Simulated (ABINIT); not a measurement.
# BN (Qingsongite): G0W0 with ABINIT, start to end, part 3 of 3

Aim: the G0W0 gap of BN (Qingsongite) on LDA, step by step.

ABINIT 10.8.3; LDA and many-body steps on it, plane waves. Known limits of the many-body steps: not at the basis limit; coarse k mesh.

So far. Step 4 (Empty states on the mesh, 6×6×6 mesh, 31 bands): On this mesh the gap is 4.420 eV. Step 5 (Screening, 6×6×6 mesh, 23 bands, screening to 108.8 eV): Local fields lower ε∞ by 5 %. On a Γ-centred mesh this coarse the value itself is usually too large, while a short band sum pulls it down.

## Step 6: Self-energy, 6×6×6 mesh, 23 bands, screening to 108.8 eV

The self-energy is evaluated for the states that the input lists, and the levels follow from it, in one-shot runs by the linearised quasiparticle equation.

This step: G0W0 on LDA, plane waves, norm-conserving pseudopotentials.

run.abi reads:

```
acell 3*1.0 Angstrom
rprim 
  -0.000000000000 1.807500000000 1.807500000000
  1.807500000000 0.000000000000 1.807500000000
  1.807500000000 1.807500000000 -0.000000000000
ntypat 2
znucl 5 7
natom 2
typat 1 2
xred 
  0.000000000000 0.000000000000 0.000000000000
  0.250000000000 0.250000000000 0.250000000000
pp_dirpath "pseudos"
pseudos "B.upf, N.upf"
ecut 36
ngkpt 6 6 6
nshiftk 1
shiftk 0 0 0
kptopt 1
chksymbreak 0
istwfk *1
occopt 1
irdwfk 1
optdriver 4
nband 23
gwcalctyp 0
ecutsigx 36
symsigma 1
nkptgw 2
kptgw 
  0.0000000000 0.0000000000 0.0000000000
  0.5000000000 0.5000000000 0.0000000000
bdgw 
  2 7
  3 6
ecuteps 4
irdscr 1
ppmodel 1
indata_prefix "in"
outdata_prefix "out"
tmpdata_prefix "tmp"
```

Command:

```bash
OMP_NUM_THREADS=1 mpirun -n 4 abinit run.abi > log
```

Numbers of over 12 decimals in the logs are rounded to 6 here.

The program printed:

```text
.Version 10.8.3 of ABINIT. v10.8.2 released Aug 2026.

 Symmetries : space group F-4 3 m (#216); Bravais cF (face-center cubic)
[... echo of the input left out ...]
== DATASET  1 ==================================================================
-   mpi_nproc: 4, omp_nthreads: 1 (-1 if OMP is not activated)

--- !DatasetInfo
iteration_state: {dtset: 1, }
dimensions: {natom: 2, nkpt: 16, mband: 23, nsppol: 1, nspinor: 1, nspden: 1, mpw: 869, }
cutoff_energies: {ecut:  36.0, pawecutdg:  -1.0, }
electrons: {nelect:   8.00000000E+00, charge:   0.00000000E+00, occopt:   1.00000000E+00, tsmear:   1.00000000E-02, }

 SIGMA: Calculation of the GW corrections

 Based on a program developped by R.W. Godby, V. Olevano, G. Onida, and L. Reining.
 Incorporated in ABINIT by V. Olevano, G.-M. Rignanese, and M. Torrent.
.Using double precision arithmetic ; gwpc =  8

[... cell and pseudopotentials left out ...]
--------------------------------------------------------------------------------

 ==== K-mesh for the wavefunctions ====
 Number of points in the irreducible wedge :    16
[... list of points left out ...]
 Together with 24 symmetry operations and time-reversal symmetry
 yields   216 points in the full Brillouin Zone.

 ==== Q-mesh for screening function ====
 Number of points in the irreducible wedge :    16
[... list of points left out ...]
 Together with 24 symmetry operations and time-reversal symmetry
 yields   216 points in the full Brillouin Zone.

 vcoul_init : cutoff-mode = AUXILIARY_FUNCTION
 q-points for optical limit:   1
     1)      0.000010    0.000020    0.000030
 setmesh: FFT mesh size selected  =    25x   25x   25
          total number of points  =        15625

 Number of electrons calculated from density =    8.0000; Expected =    8.0000
 average of density, n =  0.100376
 r_s =    1.3348
 omega_plasma =   30.5612 [eV]

 === KS Band Gaps ===
  >>>> For spin  1
   Minimum direct gap =   8.7475 [eV], located at k-point      :   0.0000  0.0000  0.0000
   Fundamental gap    =   4.4200 [eV], Top of valence bands at :   0.0000  0.0000  0.0000
                                       Bottom of conduction at :   0.5000  0.5000  0.0000
 SIGMA fundamental parameters:
 PLASMON POLE MODEL  1
 number of plane-waves for SigmaX                  869
 number of plane-waves for SigmaC and W             27
 number of plane-waves for wavefunctions           869
 number of bands                                    23
 number of independent spin polarizations            1
 number of spinorial components                      1
 number of k-points in IBZ                          16
 number of q-points in IBZ                          16
 number of symmetry operations                      24
 number of k-points in BZ                          216
 number of q-points in BZ                          216
 number of frequencies for dSigma/dE                 9
 frequency step for dSigma/dE [eV]                0.25
 number of omega for Sigma on real axis              0
 max omega for Sigma on real axis  [eV]           0.00
 zcut for avoiding poles [eV]                     0.10

 EPSILON^-1 parameters (SCR file):
 dimension of the eps^-1 matrix on file             27
 dimension of the eps^-1 matrix used                27
 number of plane-waves for wavefunctions           869
 number of bands                                    23
 number of q-points in IBZ                          16
 number of frequencies                               2
 number of real frequencies                          1
 number of imag frequencies                          1

 matrix elements of self-energy operator (all in [eV])

 Perturbative Calculation

--- !SelfEnergy_ee
iteration_state: {dtset: 1, }
kpoint     : [   0.000,    0.000,    0.000, ]
spin       : 1
KS_gap     :    8.748
QP_gap     :   10.782
Delta_QP_KS:    2.035
data: !SigmaeeData |
     Band     E0 <VxcDFT>   SigX SigC(E0)      Z dSigC/dE  Sig(E)    E-E0       E
        2   8.006 -18.334 -22.055   3.309   0.833  -0.200 -18.677  -0.343   7.663
        3   8.006 -18.334 -22.055   3.309   0.833  -0.200 -18.677  -0.343   7.663
        4   8.006 -18.334 -22.055   3.309   0.833  -0.200 -18.677  -0.343   7.663
        5  16.753 -13.840  -7.141  -4.700   0.846  -0.182 -12.149   1.691  18.445
        6  16.753 -13.840  -7.141  -4.700   0.846  -0.182 -12.149   1.691  18.445
        7  16.753 -13.840  -7.141  -4.700   0.846  -0.182 -12.149   1.691  18.445

--- !SelfEnergy_ee
iteration_state: {dtset: 1, }
kpoint     : [   0.500,    0.500,    0.000, ]
spin       : 1
KS_gap     :    9.351
QP_gap     :   11.351
Delta_QP_KS:    2.000
data: !SigmaeeData |
     Band     E0 <VxcDFT>   SigX SigC(E0)      Z dSigC/dE  Sig(E)    E-E0       E
        3   3.075 -16.416 -21.623   4.150   0.820  -0.220 -17.283  -0.867   2.209
        4   3.075 -16.416 -21.623   4.150   0.820  -0.220 -17.283  -0.867   2.209
        5  12.426 -12.866  -7.423  -4.119   0.857  -0.167 -11.732   1.134  13.560
        6  17.261 -12.887  -6.730  -4.605   0.853  -0.172 -11.563   1.324  18.584

== END DATASET(S) ==============================================================
================================================================================

 -outvars: echo values of variables after computation  --------
           etotal      0.0000000000E+00
            nband          23
             nkpt          16
          spgroup         216
 [... the other variables as echoed above ...]

 Calculation completed.
```

Elapsed: 1.8 s, on 4 MPI ranks of Arm Neoverse V2, shared host; peak memory 0.09 GiB; 6.8 s of CPU time.

Numbers from this step:

```
G0W0 gap on the points computed              : 5.897 eV
starting gap on the mesh                     : 4.420 eV
k of the valence top                         : 0, 0, 0
k of the conduction bottom                   : 0.5, 0.5, 0
Z at the valence top                         : 0.833
Z at the conduction bottom                   : 0.857
least direct G0W0 gap on the computed points : 10.78 eV
```

The gap on the mesh goes from 4.42 eV to 5.90 eV, a correction of +1.48 eV.

Limits: finite bands, cutoff and mesh; coarse k mesh. v1 is the top filled band, c1 the lowest empty one. Levels before and after the correction, in eV, zero at the valence-band top of each column:

```tsv
	conduction bottom	valence top
Kohn-Sham	4.42	0.00
G0W0	5.90	0.00
```

```tsv
	level	energy (eV)
Kohn-Sham	Γ v3-v1	0.000
Kohn-Sham	Γ c1-c3	8.748
Kohn-Sham	(0.5 0.5 0) v2-v1	-4.931
Kohn-Sham	(0.5 0.5 0) c1	4.420
Kohn-Sham	(0.5 0.5 0) c2	9.255
G0W0	Γ v3-v1	0.000
G0W0	Γ c1-c3	10.782
G0W0	(0.5 0.5 0) v2-v1	-5.454
G0W0	(0.5 0.5 0) c1	5.897
G0W0	(0.5 0.5 0) c2	10.921
```

## Step 7: Where the time went

Times are wall times on 4 MPI ranks of Arm Neoverse V2, shared host, good to a factor of about two.

```tsv
step	time	share	memory (GiB)
ground state	4.1 s	23 %	0.25
bands along the symmetry lines	3.1 s	18 %	0.23
empty states on the mesh	4.7 s	26 %	0.36
screening	4.2 s	23 %	0.31
self-energy	1.8 s	10 %	0.09
```

## Step 8: Summary of results

```
LDA gap              : 4.42 eV, indirect
G0W0 gap on the mesh : 5.90 eV
GW settings          : 6×6×6 mesh, 23 bands, screening to 108.8 eV, Godby-Needs plasmon pole
known limits         : not at the basis limit; coarse k mesh
```

In words: G0W0 moves the gap on the mesh from 4.42 eV to 5.90 eV (+1.48 eV), with Z of 0.83 and 0.86 at the edges. Local fields lower the RPA ε∞ on this mesh from 4.78 to 4.54; a Γ-centred mesh this coarse tends to raise both, most where the direct gap is narrow, while a short band sum lowers them. Only 2 of the mesh's irreducible points were corrected, so a valley elsewhere could overtake. Bands and cutoff are finite, so the gap is not at the basis limit. The miss can reach some tenths of an eV and take either sign; the mesh is an error of its own. In the G0W0 run levels were corrected at 2 k points alone, so a gap called «on the mesh» is the least over those, and an edge elsewhere would be missed. The 6×6×6 mesh is coarse for this cell, which bears on the long-range parts of exchange and screening.

[Paths, hosts, dates, memory and timing lines, banners, echoed tables and standing remarks are left out of the program output.]

[Logs are printed without paths, hosts, clocks, repeated set-up lines and the standing remarks that a program may print on its own settings, such as how far it seeks lower states.]

[Runs of the session that timed out or met a known fault of the program may be left out.]

[Hosts, paths, dates, database ids (printed as entryN), source tags and the programs' standing remarks are cut or masked in the printed files.]

[G0W0 gaps are taken among the corrected bands and points alone; a level outside them can change the order at an edge.]

[Where the unnamed code stands beside ABINIT at settings called matched, ABINIT's density can come from a denser mesh and the files from another edition; pairs whose starting gaps differed by over 0.03 eV were left out, so agreement reads better than it is.]
